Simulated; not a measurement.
# Defect states of Al on the Ga site in GaP

Aim: see whether Al on the Ga site in GaP puts levels into the gap, and how many-body corrections move them.

Method: LDA, HSE06 and G0W0 in a supercell, plane waves, PAW.

## 1. Starting point

The cell holds 32 atoms: 1 Al, 15 Ga and 16 P. Its edges and angles: a = 9.441 Å, b = 9.441 Å, c = 9.441 Å, α = 109.5°, β = 109.5°, γ = 109.5°. It derives from GaP. Nearest the centre at fractional (0.000, 0.000, 0.000): Al1 at 0.00 Å, P29 at 2.37 Å, P22 at 2.37 Å, P17 at 2.37 Å, P20 at 2.37 Å, Ga7 at 3.86 Å, Ga2 at 3.86 Å, Ga4 at 3.86 Å.

The structure was relaxed with LDA (ions only). The runs that relaxed it are not among those shown.

## 2. The perfect supercell: LDA

This step: DFT, LDA, plane waves, PAW; PAW set soft_1.

File input.yaml:

```yaml
crystal:
  lattice:
    - [-5.4505, 5.4505, -5.4505]
    - [5.4505, 5.4505, 5.4505]
    - [5.4505, -5.4505, -5.4505]
  atoms:
    - { symbol: Ga, position: [0.0, 0.0, 0.0] }
    - { symbol: Ga, position: [0.25, 0.5, 0.25] }
    - { symbol: Ga, position: [0.5, 0.0, 0.5] }
    - { symbol: Ga, position: [0.75, 0.5, 0.75] }
    - { symbol: Ga, position: [0.75, 0.25, 0.0] }
    - { symbol: Ga, position: [0.0, 0.75, 0.25] }
    - { symbol: Ga, position: [0.25, 0.25, 0.5] }
    - { symbol: Ga, position: [0.5, 0.75, 0.75] }
    - { symbol: Ga, position: [0.5, 0.5, 0.0] }
    - { symbol: Ga, position: [0.75, 0.0, 0.25] }
    - { symbol: Ga, position: [0.0, 0.5, 0.5] }
    - { symbol: Ga, position: [0.25, 0.0, 0.75] }
    - { symbol: Ga, position: [0.25, 0.75, 0.0] }
    - { symbol: Ga, position: [0.5, 0.25, 0.25] }
    - { symbol: Ga, position: [0.75, 0.75, 0.5] }
    - { symbol: Ga, position: [0.0, 0.25, 0.75] }
    - { symbol: P, position: [0.0, 0.25, 0.0] }
    - { symbol: P, position: [0.25, 0.75, 0.25] }
    - { symbol: P, position: [0.5, 0.25, 0.5] }
    - { symbol: P, position: [0.75, 0.75, 0.75] }
    - { symbol: P, position: [0.75, 0.5, 0.0] }
    - { symbol: P, position: [0.0, 0.0, 0.25] }
    - { symbol: P, position: [0.25, 0.5, 0.5] }
    - { symbol: P, position: [0.5, 0.0, 0.75] }
    - { symbol: P, position: [0.5, 0.75, 0.0] }
    - { symbol: P, position: [0.75, 0.25, 0.25] }
    - { symbol: P, position: [0.0, 0.75, 0.5] }
    - { symbol: P, position: [0.25, 0.25, 0.75] }
    - { symbol: P, position: [0.25, 0.0, 0.0] }
    - { symbol: P, position: [0.5, 0.5, 0.25] }
    - { symbol: P, position: [0.75, 0.0, 0.5] }
    - { symbol: P, position: [0.0, 0.5, 0.75] }
kpoints:
  mp_grid: { grid: [2, 2, 2] }
hamiltonian:
  xc: lda
  pseudopotentials: { kind: paw, paw: { folder: soft_1 }, xc_functional: pbe }
scf:
  occupations: { method: fixed }
  n_extra_bands: 11
output:
  eigenvalues: true
```

The run is started by

```console
> dft run input.yaml --threads 4 --pin off --max-ram 17510MiB --backend cpu --events-out ev --progress --plain --runs-dir out
```

Numbers of over 12 decimals in the logs are rounded to 6 here.

Output:

```text
scf.n_extra_bands = 11 over 144 filled bands (N_el = 288.0): the run solves 155 bands
Engine: dft, aarch64-unknown-linux-gnu
Pseudopotentials: kind: paw
Pseudopotential: Ga, paw, valence charge 13, recommended cutoff 420 eV (normal), soft_1/Ga.paw
Pseudopotential: P, paw, valence charge 5, recommended cutoff 420 eV (normal), soft_1/P.paw
Functional definition: SPW92
  exchange = slater_x
  correlation = pw_c
[...]
E_core_change = 29.533327  (= ΣΔE_core)
  E_smearing   = -0.000000  (= −TS)
  E_closure    = 0.000000  (closes the sum)
  Σ components = -70940.104983   (vs F -70940.104983, Δ=0.00e0)
--- Band table (eV) ---
  k-point 0: bands = [... 140 lower, 5.6111, 6.8277, 6.8277, 6.8277, 8.3241, 8.3241, 8.3241, 8.4357, ... 7 higher]
  k-point 1: bands = [... 140 lower, 5.4516, 5.4516, 6.5546, 6.5546, 8.8683, 8.8683, 9.4188, 9.4188, ... 7 higher]
  k-point 2: bands = [... 140 lower, 5.6976, 5.6976, 5.6976, 5.6976, 8.3278, 8.3278, 8.3278, 8.3278, ... 7 higher]
[key lines of the parts left out:]
SCF converged after 9 iterations
Free energy (F): -70940.104983 eV
Fermi energy:    6.827731 eV
```

Run time: 5.6 s. Hardware: 4 threads of Arm Neoverse V1, shared host; peak memory 1.7 GiB.

Numbers from this step:

```
gap                  : 1.496 eV
valence top at       : k = Γ
conduction bottom at : k = Γ
least direct gap     : 1.496 eV
```

In a supercell the zone is folded, so edges from different points of the primitive zone can meet at one k.

## 3. The perfect supercell: G0W0

G0W0 replaces the xc potential by the self-energy, built once from these orbitals. Only a window of levels is corrected, while the sums run over the empty bands that the input names. This step takes PAW set soft_1 files.

This step: G0W0 on LDA, plane waves, PAW; PAW set soft_1.

Changes to input.yaml since step 2:

```diff
@@ -45,4 +45,6 @@
   occupations: { method: fixed }
-  n_extra_bands: 11
-output:
-  eigenvalues: true
+gw:
+  n_empty_bands: 770
+  ecut_chi: 90.0
+  qp_bands: [v5, c5]
+  screening: { model: contour_deformation }
```

Output:

```text
[...]
Crystal: 32 atoms, lattice volume = 647.693 Å³
Basis set: ecut = 420 eV, 12623 PW (Γ)
Bands: 176, of which v1, the nominal top of the filled ones, is band 144 counted from 1 (143 counted from 0)
Symmetry: 384 space group operations
[...]
k-points: 3 of 8
[...]
0   147      8.3241    -6.9468    -3.6687   -10.9981  0.7870     8.7089     8.7068  root
[...]
2   146      8.3278    -9.4661    -3.7242   -13.9190  0.7774     9.0650     9.0564  root
     2   147      8.3278    -9.4661    -3.7242   -13.9190  0.7774     9.0650     9.0564  root
     2   148      8.3278    -9.4661    -3.7242   -13.9190  0.7774     9.0650     9.0564  root
     2   149      8.8684    -7.6153    -3.7710   -11.9576  0.7800     9.4450     9.4397  root
[key lines of the parts left out:]
SCF converged after 9 iterations
Free energy (F): -70940.104983 eV
Fermi energy:    6.827730 eV
```

Elapsed: 12 min, on 4 threads; peak memory 8.2 GiB.

Numbers from this step:

| Quantity | Value |
| --- | --- |
| bands summed | 914 |
| RPA ε∞ on this mesh (eigenvalues) | 12.50, 12.50, 12.50 |
| plane waves in the screening matrix | 1253 |
| G0W0 gap on the mesh | 1.991 eV |
| k of the valence top | 0, 0, 0 |
| k of the conduction bottom | 0, 0, 0 |
| starting gap on the mesh | 1.496 eV |
| least direct G0W0 gap on the computed points | 1.991 eV |

The gap on the mesh goes from 1.50 eV to 1.99 eV, a correction of +0.49 eV. Between the two edge states, bare exchange in place of the xc potential would open the gap by 5.58 eV, and correlation takes back 5.08 eV.

## 4. The perfect supercell: HSE06

HSE06 mixes in a quarter of exact exchange at short range. Exchange couples all pairs of k points, which makes a full band path dear, so levels are read on the mesh and at chosen points.

This step: DFT, HSE06, plane waves, PAW; PAW set soft_1.

Changes to input.yaml since step 3:

```diff
@@ -41,10 +41,8 @@
 hamiltonian:
-  xc: lda
-  pseudopotentials: { kind: paw, paw: { folder: soft_1 }, xc_functional: pbe }
+  xc: hse06
+  pseudopotentials: { kind: paw, paw: { folder: soft_1 } }
 scf:
   occupations: { method: fixed }
-gw:
-  n_empty_bands: 770
-  ecut_chi: 90.0
-  qp_bands: [v5, c5]
-  screening: { model: contour_deformation }
+  n_extra_bands: 7
+output:
+  eigenvalues: true
```

Output:

```text
[...]
davidson cushion auto → on  (no smearing: the cushion is to keep the highest requested band from converging to the state above it; pin scf.eigensolver.cushion to override)
Crystal: 32 atoms, lattice volume = 647.693 Å³
Basis set: ecut = 420 eV, 12623 PW (Γ)
Bands: 151, of which v1, the nominal top of the filled ones, is band 144 counted from 1 (143 counted from 0)
Symmetry: 384 space group operations
[...]
k-points: 3 of 8
[...]
Free energy (F): -72649.805275 eV
Frozen-core exchange: fock
[...]
Internal energy: -72649.805275 eV  (E = F + TS)
E sigma→0 (E₀):  -72649.805275 eV
Fermi energy:    6.633355 eV
[...]
--- Band table (eV) ---
  k-point 0: bands = [... 140 lower, 5.3359, 6.6334, 6.6334, 6.6334, 8.9228, 8.9228, 8.9228, 9.1981, ... 3 higher]
  k-point 1: bands = [... 140 lower, 5.2110, 5.2110, 6.3447, 6.3447, 9.5480, 9.5480, 10.2052, 10.2052, ... 3 higher]
  k-point 2: bands = [... 140 lower, 5.4221, 5.4221, 5.4221, 5.4221, 9.1409, 9.1409, 9.1409, 9.1409, ... 3 higher]
```

Elapsed: 2.8 min, on 4 threads; peak memory 6.2 GiB; 11 min of CPU time.

Numbers from this step:

* gap: 2.289 eV
* valence top at: k = Γ
* conduction bottom at: k = Γ
* least direct gap: 2.289 eV

The gap stands +0.79 eV against LDA.

## 5. Is the closed shell lowest? The triplet at this geometry

This step: DFT, LDA, plane waves, PAW; PAW set soft_1.

File input.yaml:

```yaml
crystal:
  lattice:
    - [-5.4505, 5.4505, -5.4505]
    - [5.4505, 5.4505, 5.4505]
    - [5.4505, -5.4505, -5.4505]
  atoms:
    - { symbol: Al, position: [0.0, 0.0, 0.0] }
    - { symbol: Ga, position: [0.2501456085, 0.5003751911, 0.2501456085] }
    - { symbol: Ga, position: [0.5, 0.0, 0.5] }
    - { symbol: Ga, position: [0.7497704174, 0.4996248089, 0.7497704174] }
    - { symbol: Ga, position: [0.7498543915, 0.2502295826, 0.0] }
    - { symbol: Ga, position: [0.0, 0.7498543915, 0.2502295826] }
    - { symbol: Ga, position: [0.2501456085, 0.2501456085, 0.5003751911] }
    - { symbol: Ga, position: [0.4996248089, 0.7497704174, 0.7497704174] }
    - { symbol: Ga, position: [0.5, 0.5, 0.0] }
    - { symbol: Ga, position: [0.7498543915, 0.0, 0.2502295826] }
    - { symbol: Ga, position: [0.0, 0.5, 0.5] }
    - { symbol: Ga, position: [0.2502295826, 0.0, 0.7498543915] }
    - { symbol: Ga, position: [0.2502295826, 0.7498543915, 0.0] }
    - { symbol: Ga, position: [0.5003751911, 0.2501456085, 0.2501456085] }
    - { symbol: Ga, position: [0.7497704174, 0.7497704174, 0.4996248089] }
    - { symbol: Ga, position: [0.0, 0.2502295826, 0.7498543915] }
    - { symbol: P, position: [0.0, 0.2506248772, 0.0] }
    - { symbol: P, position: [0.2500683679, 0.7501930911, 0.2500683679] }
    - { symbol: P, position: [0.4998752768, 0.2498069089, 0.4998752768] }
    - { symbol: P, position: [0.7493751228, 0.7493751228, 0.7493751228] }
    - { symbol: P, position: [0.7499316321, 0.5001247232, 0.0] }
    - { symbol: P, position: [0.0, 0.0, 0.2506248772] }
    - { symbol: P, position: [0.2498069089, 0.4998752768, 0.4998752768] }
    - { symbol: P, position: [0.5001247232, 0.0, 0.7499316321] }
    - { symbol: P, position: [0.5001247232, 0.7499316321, 0.0] }
    - { symbol: P, position: [0.7501930911, 0.2500683679, 0.2500683679] }
    - { symbol: P, position: [0.0, 0.7499316321, 0.5001247232] }
    - { symbol: P, position: [0.2500683679, 0.2500683679, 0.7501930911] }
    - { symbol: P, position: [0.2506248772, 0.0, 0.0] }
    - { symbol: P, position: [0.4998752768, 0.4998752768, 0.2498069089] }
    - { symbol: P, position: [0.7499316321, 0.0, 0.5001247232] }
    - { symbol: P, position: [0.0, 0.5001247232, 0.7499316321] }
kpoints:
  mp_grid: { grid: [2, 2, 2] }
hamiltonian:
  xc: lda
  pseudopotentials: { kind: paw, paw: { folder: soft_1 }, xc_functional: pbe }
scf:
  occupations: { method: fermi_dirac, width: 0.01 }
  n_extra_bands: 14
output:
  eigenvalues: true
magnetization:
  spin_polarized: true
  initial_magnetization: 2.0
  spin_locking: { lock_magnetization: hard }
```

Output:

```text
Warning: the band count 154 (scf.n_extra_bands) hosts the net moment |M| = 2.0000 μB (N_el = 278) but caps the reachable moment at 2·n_bands − N_el = 30.0000 μB, below the 172 bands that the automatic rule leaves for it — a moment growing past the seed, or the majority channel's smearing tail, pins there with fewer empty majority states than that count leaves; raise or omit scf.n_extra_bands unless the cap is intended
[...]
k-point 0 ↑: bands = [... 135 lower, 5.4675, 6.6361, 6.6361, 6.6361, 8.1643, 8.1643, 8.1643, 8.3168, ... 11 higher]
  k-point 1 ↑: bands = [... 135 lower, 5.2822, 5.3188, 6.3638, 6.3841, 8.7048, 8.7307, 9.2380, 9.2653, ... 11 higher]
  k-point 2 ↑: bands = [... 135 lower, 5.5352, 5.5501, 5.5501, 5.5501, 8.1776, 8.1776, 8.1776, 8.3445, ... 11 higher]
  k-point 2 ↓: bands = [... 135 lower, 5.5969, 5.6123, 5.6123, 5.6123, 8.2328, 8.2328, 8.2328, 8.3901, ... 11 higher]
[key lines of the parts left out:]
SCF converged after 11 iterations
Magnetization: 2.0000 μB (140.0000 up, 138.0000 down)
Free energy (F): -67744.696446 eV
Fermi energy:    7.385501 (↑ 8.328253, ↓ 6.442749) eV
```

Elapsed: 16 s, on 4 threads; peak memory 2.1 GiB.

## 6. The defect cell: LDA

Changes to input.yaml since step 5:

```diff
@@ -44,9 +44,17 @@
 scf:
-  occupations: { method: fermi_dirac, width: 0.01 }
-  n_extra_bands: 14
+  occupations: { method: fixed }
+  n_extra_bands: 11
 output:
   eigenvalues: true
-magnetization:
-  spin_polarized: true
-  initial_magnetization: 2.0
-  spin_locking: { lock_magnetization: hard }
+  band_densities:
+    - { bands: [v5, v5] }
+    - { bands: [v4, v4] }
+    - { bands: [v3, v3] }
+    - { bands: [v2, v2] }
+    - { bands: [v1, v1] }
+    - { bands: [c1, c1] }
+    - { bands: [c2, c2] }
+    - { bands: [c3, c3] }
+    - { bands: [c4, c4] }
+    - { bands: [c5, c5] }
+  volumetric_format: npy
```

Output:

```text
[...]
Crystal: 32 atoms, lattice volume = 647.693 Å³
Basis set: ecut = 420 eV, 12623 PW (Γ)
Bands: 150, of which v1, the nominal top of the filled ones, is band 139 counted from 1 (138 counted from 0)
Symmetry: 24 space group operations
[...]
k-points: 3 of 8
[...]
SCF iter   1: F=—  HF=-67749.518556 eV  |F-HF|=—  |Δ(HF+E_count)|=         —  Δρ=4.35e-2  dr2=1.05e1  ethr=3.10e-3  ⟨swp⟩=6.0  Hψ=1638  notcnv=0  defer=20
[...]
SCF iter  10: F=-67746.369728 eV  HF=-67746.369728 eV  |F-HF|=1.16e-10  |Δ(HF+E_count)|=   2.91e-7  Δρ=1.18e-6  dr2=1.13e-8  ethr=3.60e-11  ⟨swp⟩=14.7  Hψ=2224  notcnv=0
SCF 1 converged in 10 iterations: F = -67746.369728 eV  dr2 = 1.13e-8
[...]
SCF converged after 10 iterations
Free energy (F): -67746.369728 eV
[...]
Internal energy: -67746.369728 eV  (E = F + TS)
E sigma→0 (E₀):  -67746.369728 eV
Fermi energy:    6.706698 eV
[...]
--- Band table (eV) ---
  k-point 0: bands = [... 135 lower, 5.5275, 6.7067, 6.7067, 6.7067, 8.1996, 8.1996, 8.1996, 8.3639, ... 7 higher]
  k-point 1: bands = [... 135 lower, 5.3390, 5.3768, 6.4253, 6.4598, 8.7378, 8.7733, 9.2847, 9.3091, ... 7 higher]
  k-point 2: bands = [... 135 lower, 5.5969, 5.6103, 5.6103, 5.6103, 8.2196, 8.2196, 8.2196, 8.3956, ... 7 higher]
--- Band densities, each state counted as filled ---
  window                                       electrons  max residual (eV)  cut levels
  bands: [v5, v5]                               2.000000             1.8e-5           2
  bands: [v4, v4]                               2.000000             1.8e-5           2
  bands: [v3, v3]                               2.000000             1.3e-5           2
  bands: [v2, v2]                               2.000000             1.4e-5           2
  bands: [v1, v1]                               2.000000             2.1e-5           2
  bands: [c1, c1]                               2.000000             2.1e-6           2
  bands: [c2, c2]                               2.000000             2.1e-6           2
  bands: [c3, c3]                               2.000000             2.1e-6           2
  bands: [c4, c4]                               2.000000             1.7e-6           1
  bands: [c5, c5]                               2.000000             1.9e-6           2
```

Wall time 29 s (4 threads); peak memory 2 GiB.

This step gave:

```yaml
highest_filled_to_lowest_empty_level: 1.493 eV
highest_filled_level_at: k = Γ
lowest_empty_level_at: k = Γ
least_direct_gap: 1.493 eV
```

Levels on the run's own zero; densities are means over the k mesh. Frontier bands, by row:

| band | lowest (eV) | highest (eV) | share of its density within 3 A of the centre | share of the cell's volume | participation ratio |
| --- | --- | --- | --- | --- | --- |
| v5 | 5.313 | 5.597 | 0.2082 | 0.1746 | 0.4657 |
| v4 | 5.339 | 5.597 | 0.1943 | 0.1746 | 0.4922 |
| v3 | 5.377 | 6.707 | 0.1811 | 0.1746 | 0.4671 |
| v2 | 5.61 | 6.707 | 0.2397 | 0.1746 | 0.3625 |
| v1 | 5.61 | 6.707 | 0.1182 | 0.1746 | 0.3615 |
| c1 | 8.2 | 8.738 | 0.2546 | 0.1746 | 0.798 |
| c2 | 8.2 | 8.773 | 0.1027 | 0.1746 | 0.8271 |
| c3 | 8.2 | 9.285 | 0.188 | 0.1746 | 0.6587 |
| c4 | 8.364 | 9.309 | 0.1895 | 0.1746 | 0.639 |
| c5 | 8.364 | 9.331 | 0.121 | 0.1746 | 0.6104 |

Band density in the ac plane at fractional y = 0.000, through the centre, with atoms of Al and Ga and P within 0.45 Å of it.

Ten steps, logarithmic in the rise over the least value, from '_' (0.00 × 1e-2 Å⁻³) to '@' (1.95 × 1e-2 Å⁻³), each cell a mean:
```
::++##%%%%%%##%%##**--..____..::::::..____::==++==::
==++**##%%@@@@@@%%**--..__..----==--::....--==++++==
====++**%%@@@@%%##++==----==++**++==--..::--==++++++
----==++####%%##**++++++++**####**++--....--======--
....::==++++****++**######**%%%%##++::____::::--::::
____::--==++@@%%++##%%%%**==####**==..______......__
__..--====**%%**++##%%%%##**##**==--..__....::::..__
..::--++++++**++++**##%%%%%%##++--::::::--======--::
::::--++++**++======**##%%##**--::::--++******++--::
....--========::::--++**##**--..::==++**##%%##++--::
____..::--::..__..--++**++==..::++**####%%%%##++::..
______......____::==++++##%%++++######==++**++--..__
____......____..::--==--**##++####%%##**##**++::____
::------::......::--::__--++****####%%%%%%**==::....
==++**++==::....::::..::==++++++++**##%%##**++======
**##%%##++--....::::::----------==++****************
##%%%%##++::......::::::::..__..--++++==++++##%%%%%%
==%%%%##==..____........______--==**##@@%%**%%@@@@%%
##%%%%**--..__....::....____::==++****%%****%%@@@@%%
%%%%##++--::--======--::__..--==++++======**##%%@@%%
%%##**++==++****##**++--....::==++++++====++**##%%%%
##********##%%%%%%##++--..__..----==----::--==**####
====**##%%%%%%%%%%##++--______..::::::....::--++**++
..==##%%%%%%++**##**==::______....::..____::--====::
```
Columns run along a (9.4 Å), rows up along c (9.4 Å). Atoms in or near the plane, at fractional coordinates: Al at (0.00, 0.00), Ga at (0.50, 0.50), Ga at (0.75, 0.25), Ga at (0.25, 0.75), P at (0.00, 0.25), P at (0.50, 0.75), P at (0.25, 0.00), P at (0.75, 0.50).

Band density in the ac plane at fractional y = 0.000, through the centre, with atoms of Al and Ga and P within 0.45 Å of it.

Values in units of 1e-2 Å⁻³, 13 rows by 16 columns, each cell a mean:
```
0.1 0.5 1.1 1.2 1.3 0.9 0.2 0.0 0.1 0.2 0.1 0.1 0.0 0.0 0.1 0.1
0.0 0.2 0.5 1.0 1.1 0.5 0.1 0.1 0.5 0.7 0.4 0.1 0.0 0.0 0.1 0.1
0.0 0.1 0.2 0.3 0.5 0.3 0.4 0.4 0.8 1.1 0.4 0.1 0.0 0.0 0.0 0.0
0.0 0.1 0.2 0.5 0.6 0.5 1.1 1.0 0.4 0.4 0.2 0.1 0.1 0.1 0.1 0.0
0.1 0.2 0.3 0.3 0.3 0.3 0.8 1.0 0.7 0.3 0.2 0.2 0.3 0.5 0.3 0.1
0.1 0.1 0.1 0.1 0.1 0.1 0.2 0.3 0.3 0.3 0.4 0.4 0.9 1.2 0.4 0.1
0.0 0.0 0.0 0.0 0.0 0.1 0.2 0.4 0.7 0.3 0.9 0.8 0.3 0.5 0.1 0.0
0.3 0.3 0.2 0.1 0.1 0.2 0.3 0.3 0.2 0.3 0.9 1.3 0.7 0.2 0.1 0.2
1.0 1.0 0.3 0.1 0.1 0.1 0.2 0.1 0.1 0.1 0.4 0.6 0.3 0.4 0.6 0.9
0.5 0.9 0.3 0.0 0.0 0.1 0.1 0.0 0.0 0.1 0.3 0.6 0.8 0.5 1.4 1.1
1.2 0.6 0.1 0.1 0.1 0.2 0.1 0.0 0.0 0.2 0.4 0.2 0.2 0.4 1.0 1.2
0.6 0.2 0.2 0.5 0.8 0.8 0.4 0.1 0.0 0.1 0.2 0.2 0.1 0.1 0.4 0.7
0.1 0.4 0.9 1.0 0.7 1.1 0.4 0.1 0.0 0.1 0.1 0.1 0.0 0.0 0.1 0.1
```
Columns run along a (9.4 Å), rows up along c (9.4 Å). Atoms in or near the plane, at fractional coordinates: Al at (0.00, 0.00), Ga at (0.50, 0.50), Ga at (0.75, 0.25), Ga at (0.25, 0.75), P at (0.00, 0.25), P at (0.50, 0.75), P at (0.25, 0.00), P at (0.75, 0.50).

The triplet lies +1.67 eV from this closed shell.

[end of part 1 of 2]

[Paths, hosts, dates, memory and timing lines, banners, echoed tables and standing remarks are left out of the program output.]

[Logs are printed without paths, hosts, clocks, repeated set-up lines and the standing remarks that a program may print on its own settings, such as how far it seeks lower states.]

[Runs of the session that timed out or met a known fault of the program may be left out.]

[Cells called generated may have been cut or substituted from an entry of the Crystallography Open Database or the Materials Project.]

[Hosts, paths, dates, database ids (printed as entryN), source tags and the programs' standing remarks are cut or masked in the printed files.]
